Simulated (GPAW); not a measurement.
**KI (Pm-3m): G0W0 with GPAW, start to end**

How does a plane-wave GW calculation on KI (Pm-3m) run from the first input to the gap?

Program: GPAW 26.7.0. Level of theory: LDA and many-body steps on it, plane waves. Results are calculated unless marked as measured.

**1. Starting point**

Symmetry: Pm-3m, No. 221, cubic system. Conventional cell: a = 4.291 Å, b = 4.291 Å, c = 4.291 Å, α = 90.00°, β = 90.00°, γ = 90.00°. K has 8 I at 3.72 Å nearest. Nearest to I lie 8 K at 3.72 Å. Farther neighbours and most contacts between anions are not listed.

Coordinates:

```cif
data_structure
_symmetry_space_group_name_H-M 'P 1'
_symmetry_Int_Tables_number 1
_cell_length_a 4.2912
_cell_length_b 4.2912
_cell_length_c 4.2912
_cell_angle_alpha 90.000
_cell_angle_beta 90.000
_cell_angle_gamma 90.000
_cell_volume 79.02
loop_
_atom_site_label
_atom_site_type_symbol
_atom_site_fract_x
_atom_site_fract_y
_atom_site_fract_z
_atom_site_occupancy
K1 K 0.00000 0.00000 0.00000 1
I2 I 0.50000 0.50000 0.50000 1
```

The cell and positions are those that the Materials Project relaxed with its own functionals (PBE, PBE+U or r2SCAN), kept fixed. This is not the form that KI usually takes at ambient conditions. Spin-orbit coupling is left out unless a step names it.

**2. Ground state**

This step: GPAW 26.7.0; DFT, LDA, plane waves, PAW.

The ground-state density comes first.

run.py reads:

```python
import json
import numpy as np
from gpaw.mpi import world
from ase import Atoms
from gpaw import GPAW, PW, FermiDirac

atoms = Atoms(['K', 'I'],
    cell=[[4.2911966600, 0.0000000000, 0.0000000000],
      [0.0000000000, 4.2911966600, 0.0000000000],
      [0.0000000000, 0.0000000000, 4.2911966600]],
    scaled_positions=[[0.0000000000, 0.0000000000, 0.0000000000],
      [0.5000000000, 0.5000000000, 0.5000000000]],
    pbc=(True, True, True))
calc = GPAW(mode=PW(450),
    xc='LDA',
    kpts={'size': (6, 6, 6), 'gamma': True},
    occupations=FermiDirac(0.001),
    nbands=-7,
    convergence={'density': 1e-6, 'bands': -3},
    maxiter=100,
    txt='gs.txt')
atoms.calc = calc
res = {'energy': atoms.get_potential_energy()}
kpts = calc.get_ibz_k_points()
res['kpts'] = kpts
res['eigenvalues'] = [calc.get_eigenvalues(kpt=k) for k in range(len(kpts))]
res['n_electrons'] = calc.get_number_of_electrons()
calc.write('gs.gpw')

if world.rank == 0:
    with open('result.json', 'w') as f:
        json.dump(res, f, default=lambda x: x.tolist())
```

Run with:

```bash
$ mpirun -n 4 gpaw python run.py
```

Numbers of over 12 decimals in the logs are rounded to 6 here.

What it wrote:

```text
__  _  _
 | _ |_)|_||  |
 |__||  | ||/\| - 26.7.0

Input parameters:
  mode=PW(ecut=450.000000),
  convergence={'density': 1e-06, 'bands': -3},
  kpts=MonkhorstPack(size=(6, 6, 6), gamma=True),
  maxiter=100,
  nbands=-7,
  occupations=Occupations(name='fermi-dirac', width=0.001, fixmagmom=False),
  xc=XC(name='LDA')
  [... matrices ...]
Diagonalizing LCAO Hamiltonian
Converting LCAO to pw mode
    .----------.
   /|          |
  / |          |
 *  |          |
 |  |   I      |
 |  .----------.
 | /          /
 |/          /
 K----------*

Atoms  # Å, Bohr magnetons
|   | symbol |        x |        y |        z |    initial magnetic moments |
| 0 |      K | 0.000000 | 0.000000 | 0.000000 | ( 0.0000,  0.0000,  0.0000) |
| 1 |      I | 2.145598 | 2.145598 | 2.145598 | ( 0.0000,  0.0000,  0.0000) |

Unit cell  # Å
| periodic |        x |        y |        z |  lengths |    angles |
|      yes | 4.291197 | 0.000000 | 0.000000 | 4.291197 | 90.000000 |
|      yes | 0.000000 | 4.291197 | 0.000000 | 4.291197 | 90.000000 |
|      yes | 0.000000 | 0.000000 | 4.291197 | 4.291197 | 90.000000 |

Number of symmetries: 48
Symmetry operations  # r_c * U_cc + t_c -> r_c
|    | kind |            matrix            |
|  0 |  E   |  1, 0, 0,  0, 1, 0,  0, 0, 1 |
|  1 |  σ   |  1, 0, 0,  0, 1, 0,  0, 0,-1 |
|  2 |  σ   |  1, 0, 0,  0, 0, 1,  0, 1, 0 |
|  3 |  C4  |  1, 0, 0,  0, 0, 1,  0,-1, 0 |
|  4 |  C4  |  1, 0, 0,  0, 0,-1,  0, 1, 0 |
|  5 |  σ   |  1, 0, 0,  0, 0,-1,  0,-1, 0 |
|  6 |  σ   |  1, 0, 0,  0,-1, 0,  0, 0, 1 |
|  7 |  C2  |  1, 0, 0,  0,-1, 0,  0, 0,-1 |
|  8 |  σ   |  0, 1, 0,  1, 0, 0,  0, 0, 1 |
|  9 |  C2  |  0, 1, 0,  1, 0, 0,  0, 0,-1 |
| 10 |  C3  |  0, 1, 0,  0, 0, 1,  1, 0, 0 |
| 11 |  S6  |  0, 1, 0,  0, 0, 1, -1, 0, 0 |
| 12 |  S6  |  0, 1, 0,  0, 0,-1,  1, 0, 0 |
| 13 |  C3  |  0, 1, 0,  0, 0,-1, -1, 0, 0 |
| 14 |  C4  |  0, 1, 0, -1, 0, 0,  0, 0, 1 |
| 15 |  S4  |  0, 1, 0, -1, 0, 0,  0, 0,-1 |
| 16 |  C3  |  0, 0, 1,  1, 0, 0,  0, 1, 0 |
| 17 |  S6  |  0, 0, 1,  1, 0, 0,  0,-1, 0 |
| 18 |  σ   |  0, 0, 1,  0, 1, 0,  1, 0, 0 |
| 19 |  C4  |  0, 0, 1,  0, 1, 0, -1, 0, 0 |
| 20 |  C2  |  0, 0, 1,  0,-1, 0,  1, 0, 0 |
| 21 |  S4  |  0, 0, 1,  0,-1, 0, -1, 0, 0 |
| 22 |  S6  |  0, 0, 1, -1, 0, 0,  0, 1, 0 |
| 23 |  C3  |  0, 0, 1, -1, 0, 0,  0,-1, 0 |
| 24 |  S6  |  0, 0,-1,  1, 0, 0,  0, 1, 0 |
| 25 |  C3  |  0, 0,-1,  1, 0, 0,  0,-1, 0 |
| 26 |  C4  |  0, 0,-1,  0, 1, 0,  1, 0, 0 |
| 27 |  σ   |  0, 0,-1,  0, 1, 0, -1, 0, 0 |
| 28 |  S4  |  0, 0,-1,  0,-1, 0,  1, 0, 0 |
| 29 |  C2  |  0, 0,-1,  0,-1, 0, -1, 0, 0 |
| 30 |  C3  |  0, 0,-1, -1, 0, 0,  0, 1, 0 |
| 31 |  S6  |  0, 0,-1, -1, 0, 0,  0,-1, 0 |
| 32 |  C4  |  0,-1, 0,  1, 0, 0,  0, 0, 1 |
| 33 |  S4  |  0,-1, 0,  1, 0, 0,  0, 0,-1 |
| 34 |  S6  |  0,-1, 0,  0, 0, 1,  1, 0, 0 |
| 35 |  C3  |  0,-1, 0,  0, 0, 1, -1, 0, 0 |
| 36 |  C3  |  0,-1, 0,  0, 0,-1,  1, 0, 0 |
| 37 |  S6  |  0,-1, 0,  0, 0,-1, -1, 0, 0 |
| 38 |  σ   |  0,-1, 0, -1, 0, 0,  0, 0, 1 |
| 39 |  C2  |  0,-1, 0, -1, 0, 0,  0, 0,-1 |
| 40 |  σ   | -1, 0, 0,  0, 1, 0,  0, 0, 1 |
| 41 |  C2  | -1, 0, 0,  0, 1, 0,  0, 0,-1 |
| 42 |  C2  | -1, 0, 0,  0, 0, 1,  0, 1, 0 |
| 43 |  S4  | -1, 0, 0,  0, 0, 1,  0,-1, 0 |
| 44 |  S4  | -1, 0, 0,  0, 0,-1,  0, 1, 0 |
| 45 |  C2  | -1, 0, 0,  0, 0,-1,  0,-1, 0 |
| 46 |  C2  | -1, 0, 0,  0,-1, 0,  0, 0, 1 |
| 47 |  i   | -1, 0, 0,  0,-1, 0,  0, 0,-1 |

BZ-sampling:
  Number of BZ points: 216
  Number of IBZ points: 20

  Monkhorst-Pack size: [6, 6, 6]
  Monkhorst-Pack shift: [0.083333, 0.083333, 0.083333]

K-points  # in reciprocal-cell coordinates
|     |                                coordinates |     weight |
|   0 | (  0.00000000,   0.00000000,   0.00000000) | 0.00462963 |
|   1 | (  0.16666667,   0.00000000,   0.00000000) | 0.02777778 |
|   2 | (  0.16666667,   0.16666667,   0.00000000) | 0.05555556 |
|   3 | (  0.16666667,   0.16666667,   0.16666667) | 0.03703704 |
|   4 | (  0.33333333,   0.00000000,   0.00000000) | 0.02777778 |
|   5 | (  0.33333333,   0.16666667,   0.00000000) | 0.11111111 |
|   6 | (  0.33333333,   0.16666667,   0.16666667) | 0.11111111 |
|   7 | (  0.33333333,   0.33333333,   0.00000000) | 0.05555556 |
|   8 | (  0.33333333,   0.33333333,   0.16666667) | 0.11111111 |
|   9 | (  0.33333333,   0.33333333,   0.33333333) | 0.03703704 |
| ... |                                            |            |
|  19 | (  0.50000000,   0.50000000,   0.50000000) | 0.00462963 |

Plane wave coefficients: 1743
Cutoff: 450.000000 eV

Spin-components: 1 (collinear spins)
Bands:           15
Projectors:      10
Spin-degeneracy: 2
Datatype:        complex128

  Storage: CPU
  Wave functions: 8_366_400 bytes (2_091_600 per core)
  Projectors: 11_712_960 bytes (2_928_240 per core)
  [... matrices ...]
Parallelization:
  kpt:    4
  domain: 1
  band:   1

Density:
  Valence electrons: 16.0
  Components: 1
  Grid points: [21 21 21]
  Charge: 0.0  # |e|

Potential:
  Grid points: [21 21 21]

species:
  K:
    name:    Potassium
    Z:       19.0
    valence: 9
    core:    10
    charge:  0.0  # [|e|]
    compensation charges:
      type: gauss
      rc: 0.35  # [Å]
      lmax: 2
    cutoffs:
      filter: 1.91  # [Å]
      core: 1.27  # [Å]
    projectors
    | kind |    occ | energy [eV] | rcut [Å] |
    |   3s |  2.000 |     -35.177 |    1.122 |
    |   4s |  1.000 |      -2.428 |    1.122 |
    |   3p |  6.000 |     -18.839 |    1.106 |
    |    p |        |       8.373 |    1.106 |
    |    d |        |       0.000 |    0.937 |

    Using partial waves for K as LCAO basis

  I:
    name:    Iodine
    Z:       53.0
    valence: 7
    core:    46
    charge:  0.0  # [|e|]
    compensation charges:
      type: gauss
      rc: 0.37  # [Å]
      lmax: 2
    cutoffs:
      filter: 2.06  # [Å]
      core: 2.90  # [Å]
    projectors
    | kind |    occ | energy [eV] | rcut [Å] |
    |   5s |  2.000 |     -17.626 |    1.164 |
    |   5p |  5.000 |      -7.241 |    1.164 |
    |    s |        |       9.585 |    1.164 |
    |    p |        |      19.970 |    1.164 |
    |    d |        |       0.000 |    1.164 |

    Using partial waves for I as LCAO basis

Reference energy: -209724.155214  # eV

eigensolver:
  PPCG
  Converge bands: -3
  niter=2

density mixing:
  MSR1-Mixer
  Pratt-step length: 0.05
  Maximum mixing coefficient: 0.75
  Old densities: 10
  SVD Regularization: 0.005
  Good broyden scale: 1.0
  Trust region scale: 1.0
  Backstep threshold: 4.0
  History deletion threshold: 6.0
  Fourier metric: weight=20.0, sigma=0.015

occupation numbers:
  Fermi-Dirac:
    width: 0.0010  # eV

poisson solver:
  ecut: 3600.000000  # eV

xc functional:
  name: None

Initialization done in: 0.745 s

convergence criteria:
- Maximum integral of absolute [dens]ity change: 1e-06 electrons / valence electron
- Maximum [total energy] change in last 3 cyles: 0.0005 eV / valence electron
- Maximum integral of absolute [eigenst]ate change: 4e-08 eV^2 / valence electron
maximum number of iterations: 100

SCF iterations
|iter     |     time |      energy | eigst |  dens |
|iter:   1|  |   -6.364621 | +1.40 |       |
|iter:   2|  |   -6.347526 | +0.49 | -1.38 |
|iter:   3|  |   -6.239435 | -0.17 | -1.41 |
|iter:   4|  |   -6.234749 | -0.86 | -1.76 |
|iter:   5|  |   -6.234483c| -1.87 | -2.22 |
|iter:   6|  |   -6.234484c| -2.59 | -3.00 |
|iter:   7|  |   -6.234484c| -2.99 | -3.72 |
|iter:   8|  |   -6.234484c| -3.48 | -4.35 |
|iter:   9|  |   -6.234484c| -3.80 | -5.65 |
|iter:  10|  |   -6.234484c| -4.21 | -6.04c|
|iter:  11|  |   -6.234484c| -4.86 | -7.40c|
|iter:  12|  |   -6.234484c| -5.98 | -8.02c|
|iter:  13|  |   -6.234484c| -6.66 | -9.27c|
|iter:  14|  |   -6.234484c| -7.50c| -9.63c|

Converged in 14 steps
SCF loop duration: 2.371 s (0.169 s/step)
Energy contributions relative to reference atoms: (reference = -209724.155214)
  [... matrices ...]
Energy contributions:
  Kinetic:           1.611721
  Coulomb:          -1.313573
  Zero:             -0.652806
  External:          0.000000
  Xc:               -5.879827
  Entropy:          -0.000000
  Spinorbit:         0.000000
  ----------------------------
  Free energy:      -6.234484
  Extrapolated:     -6.234484

dipole moment: (-15.592199, -15.592199, -15.592199)  # |e|*Ang

Fermi level: 2.953
Eigenvalues  # (at kpt = [0.000, 0.000, 0.000])
| band index |      eig [eV] | occ [0-2] |
|          0 |       -27.417 |     2.000 |
|          1 |       -11.098 |     2.000 |
|          2 |       -11.098 |     2.000 |
|          3 |       -11.098 |     2.000 |
|          4 |        -9.644 |     2.000 |
|          5 |         1.234 |     2.000 |
|          6 |         1.234 |     2.000 |
|          7 |         1.234 |     2.000 |
|          8 |         4.599 |     0.000 |
|          9 |         6.168 |     0.000 |
|         10 |         6.168 |     0.000 |
|         11 |         9.812 |     0.000 |
|         12 |         9.812 |     0.000 |
|         13 |         9.812 |     0.000 |
|         14 |        11.964 |     0.000 |

Gap: 2.996 eV
Transition (v -> c):
  (s=0, k=16, n=7, [0.50, 0.50, 0.00]) -> (s=0, k=0, n=8, [0.00, 0.00, 0.00])
Direct/indirect transitions are different
Direct gap: 3.365 eV
Transition at: (s=0, k=0, n=7, [0.00, 0.00, 0.00])
# Writing to gs.gpw (mode='')
  [... matrices ...]
```

It took 4.6 s on 4 MPI ranks of Arm Neoverse V2, shared host; peak memory 0.6 GiB.

This step gave:

```
total energy               : -6.234 eV
gap                        : 2.996 eV
k of the valence top       : 0.5, 0.5, 0
k of the conduction bottom : 0, 0, 0
least direct gap           : 3.365 eV
```

The gap is indirect, with the least direct gap 0.37 eV higher.

**3. Empty states on the mesh, 4×4×4 mesh, 138 bands**

The sums over transitions need many empty states on a uniform mesh; this step solves for them.

run.py reads:

```python
import json
import numpy as np
from gpaw.mpi import world
from gpaw import GPAW

calc = GPAW('gs.gpw').fixed_density(kpts={'size': (4, 4, 4), 'gamma': True},
    parallel={'domain': 1, 'band': 1},
    txt='nscf.txt')
calc.diagonalize_full_hamiltonian(nbands=138)
calc.write('full.gpw', mode='all')
res = {}
kpts = calc.get_ibz_k_points()
res['kpts'] = kpts
res['eigenvalues'] = [calc.get_eigenvalues(kpt=k) for k in range(len(kpts))]
res['n_electrons'] = calc.get_number_of_electrons()

if world.rank == 0:
    with open('result.json', 'w') as f:
        json.dump(res, f, default=lambda x: x.tolist())
```

Run with:

```bash
$ mpirun -n 4 gpaw python run.py
```

What it wrote:

```text
Diagonalizing LCAO Hamiltonian
Converting LCAO to pw mode
convergence criteria:
- Maximum integral of absolute [eigenst]ate change: 4e-08 eV^2 / valence electron
maximum number of iterations: 100

SCF iterations
|iter     |     time |      energy | eigst |  dens |
|iter:   1|  |             | +1.35 |       |
|iter:   2|  |             | +0.62 |       |
|iter:   3|  |             | +0.06 |       |
[...]
|iter:  16|  |             | -7.02 |       |
|iter:  17|  |             | -7.32 |       |
|iter:  18|  |             | -7.53c|       |
SCF steps: 18
  __  _  _
 | _ |_)|_||  |
 |__||  | ||/\| - 26.7.0

Input parameters:
  mode=PW(ecut=450.000000),
  convergence={'density': 1e-06, 'bands': -3},
  gpts=array([21, 21, 21]),
  kpts=MonkhorstPack(size=(4, 4, 4), gamma=True),
  maxiter=100,
  nbands=15,
  occupations=Occupations(name='fermi-dirac', width=0.001, fixmagmom=False),
  parallel={'domain': 1, 'band': 1},
  xc=XC(name='LDA')
Matrix size: 1747x1747
# Writing to full.gpw (mode='all')
  [... matrices ...]

timing:  # [seconds]
  Total: 12.281  # ━━━━━━━━━━━━━━━━━━━━━━━━━━━━━━━━━━━━━━━━━━━━━━━━━━━━━━━━━━
```

Run time: 16 s. Hardware: 4 MPI ranks; peak memory 1.5 GiB; 64 s of CPU time.

This step gave:

```yaml
gap: 2.996 eV
k_of_the_valence_top: 0.5, 0.5, 0
k_of_the_conduction_bottom: 0, 0, 0
least_direct_gap: 3.365 eV
k_points_computed: 10
lowest_point_of_the_top_converged_band_above_the_valence_top: 71.0202 eV
```

On this mesh the gap is 2.996 eV.

(Continued in part 2 of 2.)

[Paths, hosts, dates, memory and timing lines, banners, echoed tables and standing remarks are left out of the program output.]

[Logs are printed without paths, hosts, clocks, repeated set-up lines and the standing remarks that a program may print on its own settings, such as how far it seeks lower states.]

[Runs of the session that timed out or met a known fault of the program may be left out.]

[Hosts, paths, dates, database ids (printed as entryN), source tags and the programs' standing remarks are cut or masked in the printed files.]
